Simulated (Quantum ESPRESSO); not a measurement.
# AlAs (F-43m): phonons by level of theory, part 2 of 2

Wanted: the same phonon run on AlAs (F-43m) at several levels.

Quantum ESPRESSO 7.5; DFT LDA, scalar-relativistic, plane waves, GBRV ultrasoft pseudopotentials.

So far, highest optical zone-centre mode (no LO-TO term) (cm⁻¹): step 6 (modes with the sum rule) 360; step 11 (PBE GBRV ultrasoft, cell volume +5.3 %) 347.

## 15. Self-consistent run for the response, PBEsol, GBRV ultrasoft

File scf.in:

```
&CONTROL
  calculation = 'scf'
  prefix      = 'x'
  outdir      = './tmp'
  pseudo_dir  = './pseudo'
  tprnfor     = .true.
  tstress     = .true.
/
&SYSTEM
  ibrav       = 0
  nat         = 2
  ntyp        = 2
  ecutwfc     = 40.0
  ecutrho     = 240.0
  occupations = 'fixed'
  nbnd        = 6
/
&ELECTRONS
  conv_thr         = 1.0d-12
  mixing_beta      = 0.7
  electron_maxstep = 100
/
ATOMIC_SPECIES
 Al     26.9815  Al.upf
 As     74.9216  As.upf
CELL_PARAMETERS angstrom
     0.000000000    2.839830789    2.839830789
     2.839830789    0.000000000    2.839830789
     2.839830789    2.839830789    0.000000000
ATOMIC_POSITIONS crystal
 Al     0.000000000   0.000000000   0.000000000
 As     0.250000000   0.250000000   0.250000000
K_POINTS automatic
 8 8 8 0 0 0
```

Command:

```console
$ OMP_NUM_THREADS=1 mpirun -n 4 pw.x -nk 4 -in scf.in > scf.out
```

It took 3 s on 4 MPI ranks of Arm Neoverse V1, shared host; 12 s of CPU time.

Numbers from this step:

| Item | Value |
| --- | --- |
| pressure | -0.007000 GPa |

## 16. Linear response at Γ, PBEsol, GBRV ultrasoft

It starts from a fresh copy of the ground state of step 15.

File ph.in:

```
phonons
&INPUTPH
  prefix = 'x'
  outdir = './tmp'
  fildyn = 'g.dyn'
  tr2_ph = 1.0d-18
  epsil  = .true.
/
0.000000000000 0.000000000000 0.000000000000
```

Command:

```console
$ OMP_NUM_THREADS=1 mpirun -n 4 ph.x -nk 4 -in ph.in > ph.out
```

Run time: 28 s. Hardware: 4 MPI ranks.

This step gave:

```yaml
miss_of_the_charge_sum_rule: 0.08119 e
largest_acoustic_frequency_at_the_zone_centre_before_the_sum_rule: -15.54 cm⁻¹
highest_optical_zone_centre_mode_no_lo_to_term: 354.2 cm⁻¹
lowest_optical_zone_centre_mode: 354.2 cm⁻¹
largest_born_charge_in_size_third_of_the_trace: 2.207 e
```

Born charge (rows field, columns displacement), before the sum rule (e), principal values of the symmetric part by kind of site:

| atom | atoms with these values | low | middle | high | mean |
| --- | --- | --- | --- | --- | --- |
| Al1 | 1 | 2.13 | 2.13 | 2.13 | 2.13 |
| As2 | 1 | -2.21 | -2.21 | -2.21 | -2.21 |

In full for As2:

```
-2.21  0.00  0.00
 0.00 -2.21  0.00
 0.00  0.00 -2.21
```

The acoustic modes at Γ come out as far as 15.5 cm⁻¹ from zero, where they should vanish, a sizeable error of basis and grid or of the response kernel of this functional; the Born charges miss their sum rule by 0.081 e, too much: mesh or cutoff is short for the field response.

## 17. Zone-centre analysis, PBEsol, GBRV ultrasoft

File dynmat.in:

```
&INPUT
  fildyn = 'g.dyn'
  asr    = 'simple'
  fileig = 'dynmat.eig'
  lperm  = .true.
/
```

Command:

```console
$ dynmat.x -in dynmat.in > dynmat.out
```

It took 0.45 s on 1 thread.

Read from the output:

```
highest optical zone-centre mode (no LO-TO term) : 354.4 cm⁻¹
lowest optical zone-centre mode                  : 354.4 cm⁻¹
mean static dielectric constant                  : 12.16
```

Unit eigenvectors of the mass-weighted matrix after the sum rule; no LO-TO term. The modes at Γ (shares of kinetic energy by element, %):

| mode | frequency (cm⁻¹) | symmetry | Al % | As % |
| --- | --- | --- | --- | --- |
| 1 | 0.0 | acoustic | 26 | 74 |
| 2 | 0.0 | acoustic | 26 | 74 |
| 3 | 0.0 | acoustic | 26 | 74 |
| 4 | 354.4 | T2 | 74 | 26 |
| 5 | 354.4 | T2 | 74 | 26 |
| 6 | 354.4 | T2 | 74 | 26 |

With PBEsol and GBRV ultrasoft the highest optical mode lies at 354 cm⁻¹, -1.6 % from the first level, in a cell 2.3 % larger.

## 18. A frozen mode, PBEsol, GBRV ultrasoft

File frozen.in:

```
&CONTROL
  calculation = 'scf'
  prefix      = 'x'
  outdir      = './tmp'
  pseudo_dir  = './pseudo'
  tprnfor     = .true.
/
&SYSTEM
  ibrav       = 0
  nat         = 2
  ntyp        = 2
  ecutwfc     = 40.0
  ecutrho     = 240.0
  occupations = 'fixed'
  nbnd        = 6
/
&ELECTRONS
  conv_thr         = 1.0d-11
  mixing_beta      = 0.7
  electron_maxstep = 100
/
ATOMIC_SPECIES
 Al     26.9815  Al.upf
 As     74.9216  As.upf
CELL_PARAMETERS angstrom
     0.000000000    2.839830789    2.839830789
     2.839830789    0.000000000    2.839830789
     2.839830789    2.839830789    0.000000000
ATOMIC_POSITIONS crystal
 Al     0.002641002  -0.002641002   0.002641002
 As     0.249048883   0.250951117   0.249048883
K_POINTS automatic
 8 8 8 0 0 0
```

Command:

```console
$ OMP_NUM_THREADS=1 mpirun -n 4 pw.x -nk 4 -in frozen.in > frozen.out
```

Run time: 4.6 s. Hardware: 4 MPI ranks.

Read from the output:

```
gap on the k-mesh              : 1.275 eV
frequency from the forces      : 354.3 cm⁻¹
frequency from linear response : 354.4 cm⁻¹
```

The forces give 354.3 cm⁻¹ against 354.4 cm⁻¹ from linear response after the sum rule.

## 19. The LO-TO splitting (0 0 1)

File dynmat.in:

```
&INPUT
  fildyn = 'g.dyn'
  asr    = 'simple'
  fileig = 'dynmat.eig'
  q(1)   = 0.0
  q(2)   = 0.0
  q(3)   = 1.0
/
```

Command:

```console
$ dynmat.x -in dynmat.in > dynmat.out
```

The job ended after 0.46 s (1 thread).

This step gave:

| Item | Value |
| --- | --- |
| highest mode moved by the LO-TO term | 388.2 cm⁻¹ |

Zone-centre frequencies as printed; negative means imaginary. Modes:

| mode | frequency (cm⁻¹) |
| --- | --- |
| 1 | 0 |
| 2 | 0 |
| 3 | 0 |
| 4 | 354.4 |
| 5 | 354.4 |
| 6 | 388.2 |

The field moves one mode, from 354 to 388 cm⁻¹; the others stay.

## 20. The ladder

Simple sum rule. Levels:

| functional | potentials | ecutwfc (Ry) | k mesh | volume (Å³/atom) | pressure (GPa) | gap (eV) | optical mode 1 (cm⁻¹) | optical mode 2 (cm⁻¹) | optical mode 3 (cm⁻¹) | mean ε∞ | CPU time (s) |
| --- | --- | --- | --- | --- | --- | --- | --- | --- | --- | --- | --- |
| LDA | GBRV ultrasoft | 40 | 8x8x8 | 22.38 | -0.01 | 1.31 | 360.1 | 360.1 | 360.1 | 10.08 | 111.3 |
| PBE | GBRV ultrasoft | 40 | 8x8x8 | 23.56 | -0.01 | 1.495 | 346.5 | 346.5 | 346.5 | 10.14 | 128.5 |
| PBEsol | GBRV ultrasoft | 40 | 8x8x8 | 22.9 | -0.01 | 1.333 | 354.4 | 354.4 | 354.4 | 10.13 | 123.6 |

## 21. Summary of results

```json
{
 "space group after relaxation": "F-43m",
 "volume per atom": "22.4 Å³",
 "gap on the k-mesh": "1.31 eV",
 "highest optical zone-centre mode (no LO-TO term)": "360.1 cm⁻¹",
 "highest mode moved by the LO-TO term (probably not converged in the k mesh)": "393.9 cm⁻¹",
 "mean high-frequency dielectric constant (probably not converged in the k mesh)": "10.1",
 "largest Born charge in size (third of the trace) (probably not converged in the k mesh)": "2.20 e",
 "mean static dielectric constant (probably not converged in the k mesh)": "12.1",
 "imaginary optical modes at the zone centre, first level (no q mesh in this session)": "none",
 "highest listed optical mode, LDA with GBRV ultrasoft": "360.1 cm⁻¹",
 "highest listed optical mode, PBE with GBRV ultrasoft": "346.5 cm⁻¹",
 "highest listed optical mode, PBEsol with GBRV ultrasoft": "354.4 cm⁻¹"
}
```

In words: Counted from their means, the levels span 5.2 % in volume and 3.8 % in the highest listed mode. Levels with a larger cell give a softer mode. At the LDA level the optical modes of AlAs (F-43m) at the zone centre (no LO-TO term) lie at 360 cm⁻¹. Along the directions run, the highest mode that the macroscopic field moves lies at 394 cm⁻¹. Lattice motion raises the mean dielectric constant from 10.08 to 12.07. The Born charges miss their sum rule by 0.083 e, a sign that the k mesh or the cutoff is short for the field response. ε∞, the Born charges and what follows from them are probably not converged in the k mesh. The Lyddane-Sachs-Teller relation holds: (ωLO/ωTO)² is 1.20 and ε₀/ε∞ is 1.20. These are harmonic frequencies at zero temperature: anharmonic shifts and linewidths and thermal expansion are left out.

[Host names and launcher messages were left out of these logs when they were recorded.]

[Logs are printed without paths, hosts, clocks, repeated set-up lines and the standing remarks that a program may print on its own settings, such as how far it seeks lower states.]

[Hosts, paths, dates, database ids (printed as entryN), source tags and the programs' standing remarks are cut or masked in the printed files.]
